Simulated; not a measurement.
**What other settings do to the phonons of CeMg (Pm-3m)**

Wanted: the effect of changed and faulty phonon settings on CeMg (Pm-3m).

Method: DFT PBEsol, scalar-relativistic, plane waves, PAW.

### 1. The starting structure

The structure is cubic, space group Pm-3m (No. 221). The conventional cell has a = 3.752 Å, b = 3.752 Å, c = 3.752 Å, α = 90.00°, β = 90.00°, γ = 90.00°. Nearest to Ce lie 8 Mg at 3.25 Å. Nearest to Mg lie 8 Ce at 3.25 Å. Farther neighbours are not listed.

### 2. Modes at Γ

The cell comes from relaxations at this level that are not shown. The zone centre comes first: it holds the modes that light can see, as far as symmetry allows. No field response is asked, since the mesh shows no gap.

input.yaml

```yaml
crystal:
  lattice:
    - [3.7519898605, 0.0, 0.0]
    - [0.0, 3.7519898605, 0.0]
    - [0.0, 0.0, 3.7519898605]
  atoms:
    - { symbol: Ce, position: [0.5, 0.5, 0.5] }
    - { symbol: Mg, position: [0.0, 0.0, 0.0] }
kpoints:
  mp_grid: { grid: [12, 12, 12] }
hamiltonian:
  xc: pbesol
scf:
  occupations: { method: methfessel_paxton, width: 0.2 }
output:
  eigenvalues: true
phonons:
  method: dfpt
```

Run with:

```bash
dft run input.yaml --threads 4 --pin off --max-ram 14336MiB --backend cpu --events-out ev --progress --plain --runs-dir out
```

Numbers of over 12 decimals in the logs are rounded to 6 here.

What it wrote:

```text
band count auto-derived: 21 (N_el = 22.0; filled up to band 11; 15 by the electrons, moments and atoms)
Engine: dft, x86_64-unknown-linux-gnu
Pseudopotentials: kind: paw
Pseudopotential: Ce, paw, valence charge 12, recommended cutoff 420 eV (normal), Ce.paw
Pseudopotential: Mg, paw, valence charge 10, recommended cutoff 420 eV (normal), Mg.paw
Functional definition: PBEsol
  exchange = pbesol_x
  correlation = pbesol_c
Crystal: 2 atoms, lattice volume = 52.818 Å³
Basis set: ecut = 420 eV, 1021 PW (Γ), exchange–correlation on 54×54×54 points (8 copies of the dense FFT grid, shifted against one another)
Bands: 21, of which v1, the nominal top of the filled ones, is band 11 counted from 1 (10 counted from 0)
Symmetry: 48 space group operations
k-points: 196 of 1728 (irreducible under 8 space group operations, time reversal used)
Non-local potential: Ce, projectors of the file, l = 0: 3, l = 1: 2, l = 2: 2, l = 3: 3
Non-local potential: Mg, projectors of the file, l = 0: 3, l = 1: 2, l = 2: 1
PAW form: soft (Blöchl's): semilocal exchange-correlation on the pseudo side does not see the compensation charge
PAW frozen core: Ce, regenerated for the run's functional, and the local potential with it (the file was generated under x = pbe(κ = 0.804, μ = 0.219515), c = pbe(β = 0.066725))
PAW frozen core: Mg, regenerated for the run's functional, and the local potential with it (the file was generated under x = pbe(κ = 0.804, μ = 0.219515), c = pbe(β = 0.066725))
PAW one-centre angular grid: Ce, 590 points (default); XC on 64 Gauss nodes
PAW one-centre angular grid: Mg, 110 points (default); XC on 64 Gauss nodes
Initial density: superposition of atomic densities (chi_scale 0.1, normalization cell, long waves kept (reshape's long-wave potential 0.00 eV rms))
Initial wavefunctions: pseudopotential atomic-orbital guess
Functional: x = pbesol(κ = 0.804, μ = 0.123457), c = pbesol(β = 0.046)
SCF iter   1: F=—  HF=-8400.737620 eV  |F-HF|=—  |Δ(HF+E_count)|=         —  Δρ=1.86e-1  dr2=1.28e1  ethr=3.10e-3  ⟨swp⟩=5.1  Hψ=17320  notcnv=0
preconditioner: auto → none  [metal: Δε(μ)=0.088 eV  Ē_g=4.958 eV  σ=0.200 eV  W_gap=0.34  n_scr=6 (ndim 8)  ℏωp=12.5 eV  f_vac=0.001  D(μ)=0.89/eV (n_scr^D=6)  sad-step TF]
SCF iter   2: F=—  HF=-8396.477860 eV  |F-HF|=—  |Δ(HF+E_count)|=    4.26e0  S|Δr|=    0.00e0  Δρ=4.95e-2  dr2=8.48e-1  ethr=3.10e-3  ⟨swp⟩=4.0  Hψ=11606  notcnv=0  defer=440
SCF iter   3: F=—  HF=-8396.688960 eV  |F-HF|=—  |Δ(HF+E_count)|=   2.11e-1  S|Δr|=    0.00e0  Δρ=7.34e-2  dr2=2.25e0  ethr=3.10e-3  ⟨swp⟩=2.6  Hψ=6739  notcnv=0  defer=417
SCF iter   4: F=—  HF=-8396.929530 eV  |F-HF|=—  |Δ(HF+E_count)|=   2.41e-1  S|Δr|=    0.00e0  Δρ=1.37e-1  dr2=9.97e0  ethr=3.10e-3  ⟨swp⟩=2.9  Hψ=8765  notcnv=0  defer=77  recentre
SCF iter   5: F=—  HF=-8396.869447 eV  |F-HF|=—  |Δ(HF+E_count)|=   6.01e-2  S|Δr|=    0.00e0  Δρ=7.56e-2  dr2=2.99e0  ethr=3.10e-3  ⟨swp⟩=3.2  Hψ=8764  notcnv=0
SCF iter   6: F=—  HF=-8396.599868 eV  |F-HF|=—  |Δ(HF+E_count)|=   2.70e-1  S|Δr|=    0.00e0  Δρ=4.60e-2  dr2=1.13e0  ethr=3.10e-3  ⟨swp⟩=2.0  Hψ=6571  notcnv=0  defer=2
SCF iter   7: F=—  HF=-8396.502098 eV  |F-HF|=—  |Δ(HF+E_count)|=   9.78e-2  S|Δr|=    0.00e0  Δρ=7.94e-3  dr2=3.40e-2  ethr=3.10e-3  ⟨swp⟩=2.0  Hψ=4713  notcnv=0
SCF iter   8: F=—  HF=-8396.500198 eV  |F-HF|=—  |Δ(HF+E_count)|=   1.90e-3  S|Δr|=    0.00e0  Δρ=5.89e-3  dr2=1.77e-2  ethr=1.54e-4  ⟨swp⟩=1.4  Hψ=4850  notcnv=0
SCF iter   9: F=—  HF=-8396.500041 eV  |F-HF|=—  |Δ(HF+E_count)|=   1.57e-4  S|Δr|=    0.00e0  Δρ=5.16e-3  dr2=1.41e-2  ethr=8.05e-5  ⟨swp⟩=1.0  Hψ=4236  notcnv=0
SCF iter  10: F=—  HF=-8396.499651 eV  |F-HF|=—  |Δ(HF+E_count)|=   3.91e-4  S|Δr|=    0.00e0  Δρ=3.01e-3  dr2=4.84e-3  ethr=6.39e-5  ⟨swp⟩=1.0  Hψ=4123  notcnv=0
SCF iter  11: F=—  HF=-8396.499715 eV  |F-HF|=—  |Δ(HF+E_count)|=   6.42e-5  S|Δr|=    0.00e0  Δρ=3.29e-3  dr2=5.76e-3  ethr=2.20e-5  ⟨swp⟩=1.0  Hψ=4156  notcnv=0
SCF iter  12: F=—  HF=-8396.499318 eV  |F-HF|=—  |Δ(HF+E_count)|=   3.97e-4  S|Δr|=    0.00e0  Δρ=6.93e-5  dr2=9.15e-7  ethr=2.20e-5  ⟨swp⟩=1.0  Hψ=4116  notcnv=0
SCF iter  13: F=—  HF=-8396.499320 eV  |F-HF|=—  |Δ(HF+E_count)|=   1.25e-6  S|Δr|=    0.00e0  Δρ=1.51e-5  dr2=3.26e-8  ethr=4.16e-9  ⟨swp⟩=2.3  Hψ=7128  notcnv=0
SCF iter  14: F=—  HF=-8396.499320 eV  |F-HF|=—  |Δ(HF+E_count)|=   1.71e-8  S|Δr|=    0.00e0  Δρ=1.41e-5  dr2=1.18e-7  ethr=1.48e-10  ⟨swp⟩=2.0  Hψ=6267  notcnv=0
SCF iter  15: F=—  HF=-8396.499320 eV  |F-HF|=—  |Δ(HF+E_count)|=   7.08e-9  S|Δr|=    0.00e0  Δρ=2.15e-6  dr2=2.42e-9  ethr=1.48e-10  ⟨swp⟩=1.5  Hψ=4472  notcnv=0
SCF iter  16: F=-8396.499320 eV  HF=-8396.499320 eV  |F-HF|=3.64e-12  |Δ(HF+E_count)|=  3.27e-11  S|Δr|=    0.00e0  Δρ=1.24e-7  dr2=2.62e-12  ethr=1.00e-12  ⟨swp⟩=5.7  Hψ=19964  notcnv=0
SCF 1 converged in 16 iterations: F = -8396.499320 eV  dr2 = 2.62e-12
  greatest PAW one-centre occupation: 1.000 electrons in one spin orbital (limit 2), on the Mg atom at site 1 (counted from 0), in its partial waves of l = 0
DFPT response loops at Γ: preconditioner auto → Kerker (q_TF=auto, 2.358 Å⁻¹) (partly filled bands, converged f_vac=0.003); β = 1.00, the filter's whole step (`scf.mixing.beta` (0.50) is not read by the response loops under this deck's `scf.mixing.preconditioner`; to damp them name `kerker` or `kerker_dos`, under which they read `scf.mixing.beta`, and type it under 1.00, their step now; both keys bind the ground state too); Broyden in place of MSR1
SCF converged after 16 iterations
Stability not checked: this state was not tested for a lower state beside it, because cold or Methfessel-Paxton smearing, or corrected tetrahedra, fill the levels in a way that the test cannot read (fill_not_monotonic; see scf.lower_state_search)
Free energy (F): -8396.499320 eV
Harris-Foulkes:  -8396.499320 eV  (|F-HF|=3.64e-12)
Internal energy: -8396.574053 eV  (E = F + TS)
E sigma→0 (E₀):  -8396.518003 eV
Entropy (-TS):   0.074733 eV (37.367 meV/atom)
Fermi energy:    10.335404 eV
--- Per-component energies (eV) ---
  E_band       = -354.907296
  E_kinetic    = 446.264303
  E_local      = -1982.056108  (includes V_loc(G=0)·N_el)
  E_nonlocal   = 56.243078
  E_hartree    = 700.136267
  E_xc         = -249.727031
  E_vxc        = -283.461197  (∫ρ·V_xc dr)
  E_paw        = -5669.913227  (= ΣΔE_a)
  E_vpaw       = 7.830130  (= ΣTr[D̂ρ^β])
  E_aug_tail   = -0.000004  (compensation charges beyond the density's cutoff)
  E_ewald      = -1697.806490
  E_core_change = 0.285158  (= ΣΔE_core)
  E_smearing   = 0.074733  (= −TS)
  E_closure    = -0.000000  (closes the sum)
  Σ components = -8396.499320   (vs F -8396.499320, Δ=0.00e0)
--- Band table (eV; the first three rows and the last of 196) ---
  k-point 0: bands = [... 7 lower, -6.8516, 5.2708, 9.5350, 9.5350, 10.5454, 10.5454, 10.5454, 10.5703, ... 6 higher]
  k-point 1: bands = [... 7 lower, -6.8474, 5.3828, 9.5733, 9.6084, 10.5436, 10.5489, 10.5489, 10.5505, ... 6 higher]
  k-point 2: bands = [... 7 lower, -6.8358, 5.7004, 9.6829, 9.7762, 10.4881, 10.5374, 10.5563, 10.5563, ... 6 higher]
  k-point 195: bands = [... 7 lower, -7.3231, 8.5725, 8.5725, 8.5725, 10.0038, 10.5753, 10.5753, 10.5753, ... 6 higher]
--- Phonons (Γ-DFPT): 2 representative perturbations + reference, on 196 of 1728 k-points (Σ response iterations 7) ---
  k mesh reduced under 8 symmetry operations, with k and −k counted as one. Each operation leaves every solved perturbation unchanged. A smaller set is not used because it would not reduce the number of displacements times k-points to solve
  ASR residual: 1.506e-4 → 0.000e0 eV/Å²; symmetrization residual: 6.978e-7 eV/Å²
  ASR residual per site (eV/Å²): 6.44e-6 1.51e-4
  Γ frequencies (cm⁻¹): 0.00 0.00 0.00 227.33 227.33 227.33
  non-analytic LO–TO correction: not included (Born effective charges unavailable; polar crystals: no LO–TO splitting at Γ)
```

Elapsed: 14 s, on 4 threads of Intel Xeon Platinum 8488C (Sapphire Rapids), shared host; peak memory 0.89 GiB; 51 s of CPU time.

This run has no spin polarisation, although Ce can carry a moment.

This step gave:

| Property | Result |
| --- | --- |
| volume per atom | 26.41 Å³ |
| gap on the k-mesh | 0 eV |
| sum-rule residual before enforcement | 1.51e-4 eV/Å² |
| point group | m-3m |
| highest optical mode at the zone centre (no LO-TO term) | 227.3 cm⁻¹ |
| lowest optical zone-centre mode | 227.3 cm⁻¹ |

Patterns of degenerate modes are one choice out of their space. The modes at Γ (shares of kinetic energy by element, %):

| mode | frequency (cm⁻¹) | symmetry | Ce % | Mg % |
| --- | --- | --- | --- | --- |
| 1 | 0.0 | acoustic | 85 | 15 |
| 2 | 0.0 | acoustic | 85 | 15 |
| 3 | 0.0 | acoustic | 85 | 15 |
| 4 | 227.3 | T1u | 15 | 85 |
| 5 | 227.3 | T1u | 15 | 85 |
| 6 | 227.3 | T1u | 15 | 85 |

Displacements in mode 5 (227.3 cm⁻¹), the largest set to 1:
```
Ce1  0.00  0.00 -0.17
Mg2  0.00  0.00  1.00
```

Before it was imposed, the acoustic sum rule was missed by 1.5e-4 eV/Å². Small misses are needed for a sound result but don't prove that mesh and cutoff are converged. The lowest optical mode is real, 227 cm⁻¹.

### 3. The dispersion

Stability and thermal properties need the whole zone. Linear response on a 4×4×4 q mesh gives force constants as far as a supercell of that size would.

Changes to input.yaml since step 2:

```diff
@@ -18 +18,8 @@
   method: dfpt
+  qmesh: [4, 4, 4]
+  temperatures: { t_max: 1000, t_step: 50 }
+  qpath:
+    path:
+      - [[0.0, 0.0, 0.0], [0.0, 0.5, 0.0], [0.5, 0.5, 0.0], [0.0, 0.0, 0.0], [0.5, 0.5, 0.5], [0.0, 0.5, 0.0]]
+      - [[0.5, 0.5, 0.5], [0.5, 0.5, 0.0]]
+    npoints: 10
```

What it wrote:

```text
[...]
Crystal: 2 atoms, lattice volume = 52.818 Å³
Basis set: ecut = 420 eV, 1021 PW (Γ), exchange–correlation on 54×54×54 points (8 copies of the dense FFT grid, shifted against one another)
Bands: 21, of which v1, the nominal top of the filled ones, is band 11 counted from 1 (10 counted from 0)
Symmetry: 48 space group operations
k-points: 84 of 1728
[...]
SCF iter   1: F=—  HF=-8400.737583 eV  |F-HF|=—  |Δ(HF+E_count)|=         —  Δρ=1.86e-1  dr2=1.28e1  ethr=3.10e-3  ⟨swp⟩=5.1  Hψ=7463  notcnv=0
[...]
SCF iter  16: F=-8396.499320 eV  HF=-8396.499320 eV  |F-HF|=7.28e-12  |Δ(HF+E_count)|=  9.09e-12  S|Δr|=    0.00e0  Δρ=1.06e-7  dr2=2.13e-12  ethr=1.00e-12  ⟨swp⟩=5.9  Hψ=8596  notcnv=0
SCF 1 converged in 16 iterations: F = -8396.499320 eV  dr2 = 2.13e-12
[...]
iter 1 solved again at ethr=4.74e-8 eV; its pass at ethr=3.10e-3 eV (dr2=1.04e-5 eV) is discarded
SCF iter   1: F=—  HF=-8396.499319 eV  |F-HF|=—  |Δ(HF+E_count)|=         —  Δρ=1.46e-6  dr2=4.85e-10  ethr=4.74e-8  ⟨swp⟩=3.1  Hψ=12750  notcnv=0
eigensolver tolerance schedule: the retry pair's looser diagonalisation over-reported the residual by 21497.33 of it (diagonalisation noise at 0.49 of the residual, at the tolerance the schedule requests for it); recorded, not acted on — ethr = c·dr2/N_el stays at c = 1.0e-1
[...]
SCF iter   2: F=—  HF=-8396.499320 eV  |F-HF|=—  |Δ(HF+E_count)|=   1.14e-6  S|Δr|=    0.00e0  Δρ=6.22e-7  dr2=7.34e-11  ethr=2.20e-12  ⟨swp⟩=3.6  Hψ=4292  notcnv=0
[...]
SCF iter   5: F=-8396.499320 eV  HF=-8396.499320 eV  |F-HF|=9.09e-12  |Δ(HF+E_count)|=  1.82e-12  S|Δr|=    0.00e0  Δρ=1.69e-7  dr2=6.21e-12  ethr=1.00e-12  ⟨swp⟩=2.0  Hψ=3172  notcnv=0
SCF 2 converged in 5 iterations: F = -8396.499320 eV  dr2 = 6.21e-12
phonons: the bands overlap, so this run is a metal and interpolates without the dipole-dipole term. If the crystal is really an insulator or semiconductor, its LO-TO splitting is missing
NSCF: frozen V_eff on 84 k-points
[...]
DFPT response loops at q = (0, 0, 0) (fractional): preconditioner auto → Kerker (q_TF=auto, 2.358 Å⁻¹) (partly filled bands, converged f_vac=0.003); β = 1.00, the filter's whole step (`scf.mixing.beta` (0.50) is not read by the response loops under this deck's `scf.mixing.preconditioner`; to damp them name `kerker` or `kerker_dos`, under which they read `scf.mixing.beta`, and type it under 1.00, their step now; both keys bind the ground state too); Broyden in place of MSR1
[...]
SCF converged after 16 iterations
[...]
Free energy (F): -8396.499320 eV
[...]
Internal energy: -8396.574053 eV  (E = F + TS)
E sigma→0 (E₀):  -8396.518003 eV
Entropy (-TS):   0.074733 eV (37.367 meV/atom)
Fermi energy:    10.335404 eV
[...]
--- Band table (eV; the first three rows and the last of 84) ---
  k-point 0: bands = [... 7 lower, -6.8516, 5.2708, 9.5350, 9.5350, 10.5454, 10.5454, 10.5454, 10.5703, ... 6 higher]
  k-point 1: bands = [... 7 lower, -6.8474, 5.3828, 9.5733, 9.6084, 10.5436, 10.5489, 10.5489, 10.5505, ... 6 higher]
  k-point 2: bands = [... 7 lower, -6.8358, 5.7004, 9.6829, 9.7762, 10.4881, 10.5374, 10.5563, 10.5563, ... 6 higher]
  k-point 83: bands = [... 7 lower, -7.3231, 8.5725, 8.5725, 8.5725, 10.0038, 10.5753, 10.5753, 10.5753, ... 6 higher]
--- Phonons (Γ-DFPT): 2 representative perturbations + reference (Σ response iterations 7) ---
  ASR residual: 1.295e-4 → 0.000e0 eV/Å²; symmetrization residual: 9.346e-7 eV/Å²
  ASR residual per site (eV/Å²): 2.80e-5 1.29e-4
  Γ frequencies (cm⁻¹): 0.00 0.00 0.00 227.33 227.33 227.33
--- Phonons (arbitrary-q DFPT): 10 irreducible q on the 4×4×4 mesh ---
  q = [0.0000, 0.0000, 0.0000] (star 1, of the zone-centre solve; hermiticity 4.75e-7, symmetrization 4.07e-12): -0.00 0.00 0.00 227.33 227.33 227.33
  q = [0.0000, 0.0000, 0.2500] (star 6, 4 solved perturbations in 1848 linear systems a pass and spin channel, the states on 588 of 1728 k-point pairs; hermiticity 2.04e-7, symmetrization 8.08e-13): 58.98 65.59 65.59 215.48 222.92 222.92
[...]
q = [0.0000, 0.2500, -0.5000] (star 12, 6 solved perturbations on 588 of 1728 k-point pairs; hermiticity 1.49e-6, symmetrization 1.74e-13): 60.92 61.12 90.07 216.23 221.71 224.08
[...]
sum rule: each row above includes the acoustic sum rule's correction from the zone centre's row sums; it moved no ω² by more than (1.20 cm⁻¹)²
  mesh force constants: q→R imaginary residual 3.77e-18; ASR residual 1.295e-4 → 0.000e0 eV/Å²; symmetrization residual 3.553e-15 eV/Å²
  interpolated dispersion: 62 rows × 6 modes
  density of states and harmonic sums: on the 16×16×16 q-mesh, interpolated from the force constants of a 4×4×4 supercell (no non-analytic term)
  largest difference from the sums on the solved wave vectors: F 1.68e-3 eV, S 8.50e-6 and C_V 3.98e-6 eV/K
  zero-point energy: 0.054188 eV/cell   skipped modes (ω ≤ 0): 3   left out of the sums: 1.22e-4 of the cell's modes: C_V's classical limit lies that fraction below 3 k_B per atom; for a crystal, a wire or a layer, F and S can be off by more, and a phonons.interpolated_qmesh denser along its periods is the remedy for the sampling
```

Wall time 7.1 min (4 threads); peak memory 2.7 GiB; 26 min of CPU time.

Numbers from this step:

```yaml
sum_rule_residual_before_enforcement: 1.29e-4 eV/Å²
lowest_frequency_on_the_path: 0 cm⁻¹
highest_frequency_on_the_path_or_at_a_solved_wavevector: 231.6 cm⁻¹
mean_frequency: 145.7 cm⁻¹
debye_temperature_second_moment: 306 K
logarithmic_mean_frequency: 120.5 cm⁻¹
lowest_mode_on_the_q_mesh_acoustic_modes_at_gamma_apart: 5.61 cm⁻¹
zero_point_energy_per_atom: 27.09 meV
heat_capacity_at_300_k: 23.70 J/(mol atoms K)
vibrational_entropy_at_300_k: 39.25 J/(mol atoms K)
edges_of_the_widest_gap_between_branches_on_path_and_mesh: 116.8, 198 cm⁻¹
```

Frequencies (cm⁻¹) solved at each irreducible wavevector; negative means imaginary. Frequencies by wavevector, by row:

| q in reciprocal lattice units | star | mode 1 | mode 2 | mode 3 | mode 4 | mode 5 | mode 6 |
| --- | --- | --- | --- | --- | --- | --- | --- |
| 0 0 0 | 1 | 0 | 0 | 0 | 227.3 | 227.3 | 227.3 |
| 0 0 0.25 | 6 | 59 | 65.6 | 65.6 | 215.5 | 222.9 | 222.9 |
| 0 0 -0.5 | 3 | 86.1 | 96.2 | 96.2 | 198 | 217.9 | 217.9 |
| 0 0.25 0.25 | 12 | 18.6 | 78.5 | 89 | 210 | 222.2 | 227.6 |
| 0 0.25 -0.5 | 12 | 60.9 | 61.1 | 90.1 | 216.2 | 221.7 | 224.1 |
| 0 -0.5 -0.5 | 3 | 5.6 | 5.6 | 86.3 | 225.7 | 231.6 | 231.6 |
| 0.25 0.25 0.25 | 8 | 69.8 | 69.8 | 74.5 | 217.6 | 223.1 | 223.1 |
| 0.25 0.25 -0.5 | 12 | 53.8 | 70.9 | 99.1 | 216.9 | 220.3 | 229.1 |
| 0.25 -0.5 -0.5 | 6 | 77.3 | 77.3 | 94.7 | 222.8 | 225.5 | 225.5 |
| -0.5 -0.5 -0.5 | 1 | 116.8 | 116.8 | 116.8 | 219.3 | 219.3 | 219.3 |

Symmetry leaves 10 wavevectors to solve. The lowest mode among them, the acoustic zeros apart, lies at q = (0, -0.5, -0.5) and is real, 5.6 cm⁻¹.

### 4. Test: finite displacements in a 5×5×5 supercell

The change under test: finite displacements in a 5×5×5 supercell. Against the base run the input also has a cap on SCF iterations.

Changes to input.yaml since step 3:

```diff
@@ -14,2 +14,3 @@
   occupations: { method: methfessel_paxton, width: 0.2 }
+  max_iter: 60
 output:
@@ -17,4 +18,4 @@
 phonons:
-  method: dfpt
-  qmesh: [4, 4, 4]
+  method: fd
+  supercell: [5, 5, 5]
   temperatures: { t_max: 1000, t_step: 50 }
```

What it wrote:

```text
Error: 3 input errors — fix all and re-run
  1. invalid value for `phonons.supercell`: axis 0: the count 5 must divide kpoints.mp_grid.grid dimension 12 — the displaced supercells solve the k-mesh folded onto them, whose points must be the deck's own; the next dimension that the batch's repeats divide is 15
  2. invalid value for `phonons.supercell`: axis 1: the count 5 must divide kpoints.mp_grid.grid dimension 12 — the displaced supercells solve the k-mesh folded onto them, whose points must be the deck's own; the next dimension that the batch's repeats divide is 15
  3. invalid value for `phonons.supercell`: axis 2: the count 5 must divide kpoints.mp_grid.grid dimension 12 — the displaced supercells solve the k-mesh folded onto them, whose points must be the deck's own; the next dimension that the batch's repeats divide is 15
```

Wall time 0.03 s (4 threads); peak memory 0.042 GiB.

The input was rejected at the start.

The program's message: “Error: 3 input errors — fix all and re-run
  1. invalid value for `phonons.supercell`: axis 0: the count 5 must divide kpoints.mp_grid.grid dimension 12 — the displaced supercells solve the k-mesh fol …”

The fault put into the input: a supercell that doesn't divide the k mesh.

(Continued in part 2 of 2.)

[Logs are printed without paths, hosts, clocks, repeated set-up lines and the standing remarks that a program may print on its own settings, such as how far it seeks lower states.]

[Hosts, paths, dates, database ids (printed as entryN), source tags and the programs' standing remarks are cut or masked in the printed files.]
